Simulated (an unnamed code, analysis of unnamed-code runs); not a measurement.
# C (Fd-3m):SiV (split vacancy), thermodynamic levels from a 64-atom cell

Wanted: the transition levels of a complex in C (Fd-3m), from a cell of 64 host atoms with 2 C taken out and 1 Si put in.

Calculated with the unnamed code; place-levels on PBE runs: charge-transition levels and formation energies with image-charge correction and potential alignment at the atomic sites.

The experiments to compare with:

“Enhanced Electron Emission Performance and Air‐Surface Stability in ScO‐Terminated Diamond for Thermionic Energy Converters” (2024, pmc:11600692) quotes from earlier work for C, diamond (bulk crystal): band gap (experimental band gap used as input) 5.47 eV [Literature experimental gap used as input, no source or temperature given; indirect gap …].

This is a report of a sequence of runs, with most program output left out.

## (1) The starting structure

The cell holds 63 atoms: 62 C and 1 Si. Cell: a = 7.143 Å, b = 7.143 Å, c = 7.143 Å, α = 90.0°, β = 90.0°, γ = 90.0°. It derives from C (space group Fd-3m). Nearest the centre at fractional (0.438, 0.438, 0.562): Si63 at 0.00 Å, C22 at 1.95 Å, C37 at 1.95 Å, C59 at 1.95 Å, C12 at 1.95 Å, C41 at 1.95 Å, C26 at 1.95 Å, C7 at 2.64 Å.

The host's dielectric constants go in as inputs: 5.85 for the electrons alone, 5.85 with the ions, from a response run on this crystal (DFPT, PBE) at that run's own cell.

The cell's shortest repeat is 7.1 Å.

## (2) Charge states

Levels follow from differences of total energies between charge states, each relaxed by itself.

Each atom starts 0.05 Å or so off its site in a random direction: a symmetric start keeps its symmetry, and would miss off-centre moves and Jahn–Teller distortions. Forces are taken at the zone centre alone. The cell holds 1 electron more than the neutral one, with a uniform background that keeps it neutral on the whole. The electron count is odd, so at least one spin is unpaired; this run locks the moment at 1 μB.

The sampling was tested on the host first: at the k-points planned (1x1x1 Gamma-centred) its energy lies 0.091 eV an atom from the dense-mesh value, so the final energies take a denser sampling.

One state's input; the others differ in charge, spin, start and seed, and in occupations where the table says so.

Contents of qm1_M1.relax_smeared/input.yaml:

```yaml
crystal:
  lattice:
    - [7.14312472, 0.0, 0.0]
    - [0.0, 7.14312472, 0.0]
    - [0.0, 0.0, 7.14312472]
  atoms:
    - { symbol: C, position: [0.0, 0.0, 0.0] }
    - { symbol: C, position: [0.0, 0.25, 0.25] }
[... 3 atom lines left out ...]
    - { symbol: C, position: [0.125, 0.375, 0.375] }
    - { symbol: C, position: [0.375, 0.125, 0.375] }
[... 4 atom lines left out ...]
    - { symbol: C, position: [0.25, 0.25, 0.5] }
[... 5 atom lines left out ...]
    - { symbol: C, position: [0.25, 0.5, 0.25] }
[... 3 atom lines left out ...]
    - { symbol: C, position: [0.375, 0.625, 0.375] }
[... 3 atom lines left out ...]
    - { symbol: C, position: [0.25, 0.5, 0.75] }
    - { symbol: C, position: [0.25, 0.75, 0.5] }
    - { symbol: C, position: [0.125, 0.625, 0.625] }
[... 1 atom line left out ...]
    - { symbol: C, position: [0.375, 0.625, 0.875] }
[... 2 atom lines left out ...]
    - { symbol: C, position: [0.5, 0.25, 0.25] }
[... 3 atom lines left out ...]
    - { symbol: C, position: [0.625, 0.375, 0.375] }
[... 3 atom lines left out ...]
    - { symbol: C, position: [0.5, 0.25, 0.75] }
[... 1 atom line left out ...]
    - { symbol: C, position: [0.75, 0.25, 0.5] }
    - { symbol: C, position: [0.625, 0.125, 0.625] }
    - { symbol: C, position: [0.625, 0.375, 0.875] }
[... 3 atom lines left out ...]
    - { symbol: C, position: [0.5, 0.75, 0.25] }
[... 6 atom lines left out ...]
    - { symbol: C, position: [0.5, 0.75, 0.75] }
    - { symbol: C, position: [0.75, 0.5, 0.75] }
[... 1 atom line left out ...]
    - { symbol: C, position: [0.625, 0.625, 0.625] }
[... 3 atom lines left out ...]
    - { symbol: Si, position: [0.4375, 0.4375, 0.5625] }
  host:
    repeats: [2, 2, 2]
    atoms:
      - { symbol: C, position: [0.0, 0.0, 0.0] }
      - { symbol: C, position: [0.0, 0.5, 0.5] }
      # ... 6 more atoms of the perfect host
total_charge: -1
basis:
  ecutwfc: 420
  xc_grid: 2
hamiltonian:
  xc: pbe
kpoints:
  mp_grid: { grid: [1, 1, 1] }
magnetization:
  spin_polarized: true
  initial_magnetization: 1
  spin_locking: { lock_magnetization: hard }
scf:
  occupations: { method: fermi_dirac, width: 0.01 }
  max_iter: 100
output:
  forces: true
  charged_corrections:
    epsilon: 5.85
    static_epsilon: 5.85
    defect_position: [0.4375, 0.4375, 0.5625]
relax:
  f_tol: 0.01
  max_steps: 80
  random_displacement: { amplitude: 0.05, seed: 5154 }
checkpoint:
  write: "../qm1_M1.relax_smeared.run"
  compress: false
  write_wavefunctions: true
  write_every: 100000
```

Command:

```bash
> dft run input.yaml --threads 4 --pin off --max-ram 8478MiB --backend cpu --events-out ev --progress --plain --runs-dir out
```

The relaxed structure is kept and the sampling changed to a 2×2×2 shifted mesh.

The run of this state that the levels use, under PBE:

Contents of qm1_M1.point/input.yaml:

```yaml
crystal:
  checkpoint: "../qm1_M1.relax_smeared.run"
  host: checkpoint
total_charge: -1
basis:
  ecutwfc: 420
  xc_grid: 2
hamiltonian:
  xc: pbe
kpoints:
  mp_grid: { grid: [2, 2, 2], shift: [0.5, 0.5, 0.5] }
magnetization:
  spin_polarized: true
  initial_magnetization: 1
  spin_locking: { lock_magnetization: hard }
scf:
  occupations: { method: fermi_dirac, width: 0.01 }
  max_iter: 100
output:
  forces: true
  eigenvalues: true
  charged_corrections:
    epsilon: 5.85
    static_epsilon: 5.85
    defect_position: [0.4375, 0.4375, 0.5625]
  eigenstates: { localisation: true }
  populations: true
  efg: {}
  band_densities: [{ bands: [v1, v1] }, { bands: [c1, c1] }]
  write_density: true
  write_potential: true
  volumetric_format: npy
checkpoint:
  read: "../qm1_M1.relax_smeared.run"
  write: "../qm1_M1.point.run"
  compress: false
  write_wavefunctions: false
  write_every: 100000
```

Relaxations under PBE at the zone centre alone; times on 4 threads of Arm Neoverse V2, shared host:

```tsv
charge	moment (μB)	occupations	outcome	steps	largest displacement against the far atoms (Å)	time
−1	1	fermi-dirac	converged	10	0.11	64 s
0	2	fermi-dirac	converged	5	0.11	35 s
```

Single points under PBE at a 2×2×2 shifted mesh; times on 4 threads of Arm Neoverse V2, shared host:

```tsv
charge	moment (μB)	occupations	outcome	time
−1	1	fermi-dirac	converged	71 s
0	2	fermi-dirac	converged	33 s
```

Distances (Å) from the ideal centre to the nearest atoms after relaxation with PBE:

```tsv
charge	moment (μB)	1.	2.	3.	4.	5.	6.
−1	1	Si 0.01	C 1.96	C 1.97	C 1.97	C 1.98	C 2.00
0	2	Si 0.01	C 1.98	C 1.99	C 1.99	C 2.00	C 2.00
```

## (3) Placing the levels, PBE

A charged cell interacts with its images and the background, and its potential has another zero than the host's. place-levels removes the first by a point-charge model, screened by the static dielectric constant since the ions have relaxed around the charge, and the second by comparing potentials at atoms far from the defect.

The host is a run of the defect-free crystal in the same cutoffs, grids and k-points, so that basis and sampling errors cancel in part in the differences. The host is run in a cell of 8 atoms on a matching mesh. Its band edges are searched through the zone by a band path, so the gap is smaller than, or equal to, that on the mesh. Chemical potentials are energies per atom of C (diamond) and Si (diamond), run with the same functional and cutoff. Carbon is taken as diamond, which semilocal functionals can put about 0.1 eV an atom over graphite.

Contents of levels.point.yaml:

```yaml
host:
  run: host.point.run
states: [qm1_M1.point.run, q0_M2.point.run]
geometry_from:
  qm1_M1.point.run: qm1_M1.relax_smeared.run
  q0_M2.point.run: q0_M2.relax_smeared.run
chemical_potentials:
  C:
    energy: -250.807873
    dataset: <sha256 of the dataset>
  Si:
    energy: -635.809351
    dataset: "<sha256 of the dataset>"
epsilon: 5.85
static_epsilon: 5.85
vertical:
  - { from: qm1_M1.point.run, to: qm1_M1.point_neutral.run }
```

Command:

```bash
> dft place-levels levels.point.yaml -- --threads 4 --pin off --max-ram 8478MiB
```

Elapsed: 0.38 s, on 4 threads of Arm Neoverse V2, shared host.

Levels between the charges placed, in eV above the valence top:

```tsv
	gap (eV)	(0/−1)
PBE	4.13	0.79
```

Corrections by state:

```tsv
charge	moment (μB)	image terms and alignment (eV)	band filling (eV)	ε used	over the lowest of its charge, as the program ranks them, band filling apart (eV)
0	2.0	0.000	-	-	0.000
−1	1.0	0.457	-	5.85	0.000
```

The charged structures listed were also run neutral, and place-levels reads from each pair, by the potential or the spins, how wide the charge is by which they differ; that can be the carrier of either run.

```tsv
charge	rms radius (Å)	spread where it is widest against the cell (Å)	wide from (Å)	reading
−1	2.7	1.61	1.24	wide
```

The neutral runs of these pairs need not share the spin of the lowest neutral state, and very wide values only mean spread over the cell.

From the program's caveats on the states, each cut to its opening words:

- charge 0 (2 μB): its moments are held at its close (magnetization.spin_locking), by a field of 0.098 eV a Bohr magneton, and its energy and levels are of the state that this [...]
- charge −1 (1 μB): it parts from the run at its places by a charge that spreads by about 1.6 Å along one vector (1.2 Å or more is wide), by its potential at epsilon 5.85, taken [...]

Chemical potentials of the elements' reference phases, run alike. Formation energies (elemental references), with the Fermi level at the valence top and at the conduction bottom (gap 4.13 eV):

```tsv
charge	at valence top (eV)	at conduction bottom (eV)	correction included (eV)
0	5.82	5.82	0.00
−1	6.61	2.49	0.46
```

Fermi level (eV), lowest formation energy (eV) and a bar from the least value:
```
     0.00       5.82 ##############################
     0.37       5.82 ##############################
     0.75       5.82 ##############################
     1.12       5.49 ###########################
     1.50       5.12 ########################
     1.87       4.74 ####################
     2.25       4.36 #################
     2.63       3.99 #############
     3.00       3.61 ##########
     3.38       3.24 #######
     3.75       2.86 ###
     4.13       2.49
```

## (4) Effect of the sampling

The relaxations' own energies give the levels at their sampling, for comparison.

Contents of levels.relax_mesh.yaml:

```yaml
host:
  run: host.relax.run
states: [qm1_M1.relax_smeared.run, q0_M2.relax_smeared.run]
chemical_potentials:
  C:
    energy: -250.807873
    dataset: <sha256 of the dataset>
  Si:
    energy: -635.809351
    dataset: "<sha256 of the dataset>"
```

Command:

```bash
> dft place-levels levels.relax_mesh.yaml -- --threads 4 --pin off --max-ram 8478MiB
```

Run time: 0.11 s. Hardware: 4 threads.

Levels between neighbouring charges, in eV above the valence top:

```tsv
	gap (eV)	(0/−1)
the zone centre alone	4.11	1.66
a 2×2×2 shifted mesh	4.13	0.79
```

Going from the zone centre alone to a 2×2×2 shifted mesh moves the levels that carry no band-filling term by up to 0.86 eV and formation energies against the elements by up to 1.43 eV.

## (5) Results

- gap of the host: 4.13 eV (PBE)
- level (0/minus 1): 0.79 eV above the valence top
- lowest of the charges placed, just above the valence top (0.02 eV): 0
- lowest of the charges placed, just below the conduction bottom (0.02 eV): −1
- lowest formation energy at mid-gap of the charges run, elemental references: 4.55 eV

**Reading.** Of the charges placed (−1 and 0), the lowest changes at 0.79 eV (0/−1) above the valence top, in a gap of 4.13 eV. Charges above 0 and below −1 were not placed, so these runs say nothing of levels that involve them. States placed: 0 at 2 μB; −1 at 1 μB. Other spin states or structures, where not listed, weren't placed. Si is taken at its element; compounds, which aren't counted here, bound the chemical potentials and would shift these formation energies. Going from the zone centre alone to a 2×2×2 shifted mesh moves the levels that carry no band-filling term by up to 0.86 eV and formation energies against the elements by up to 1.43 eV. What this leaves open: the images are only 7.1 Å apart; PBE makes the gap too small and tends to spread out bound carriers; force components of up to 0.36 eV/Å remain in a run at the final settings.

Comparison with the measured values:

```
                             quantity  measured              PBE
band gap (least gap of the host) (eV)      5.47  4.13 (-1.34 eV)
```

Measured values from pmc:11600692 (2024).

Verdict: The band gap is off by -1.34 eV: a clear miss. Local and semilocal functionals usually give gaps below the measured ones. Zero-point and thermal motion shift the measured gap.

[Logs are printed without paths, hosts, clocks, repeated set-up lines and the standing remarks that a program may print on its own settings, such as how far it seeks lower states.]

[Hosts, paths, dates, database ids (printed as entryN), source tags and the programs' standing remarks are cut or masked in the printed files.]

[Where a table of states has a column of steps, it counts the stored structures, which are thinned; the runs took as many ionic steps or more.]

[A defect's name tells the site on which it was built; relaxed atoms can leave that site.]

[For some hosts the program warned that the k-mesh of the response run may be too coarse for force constants and the static dielectric constant; such warnings are not shown here.]
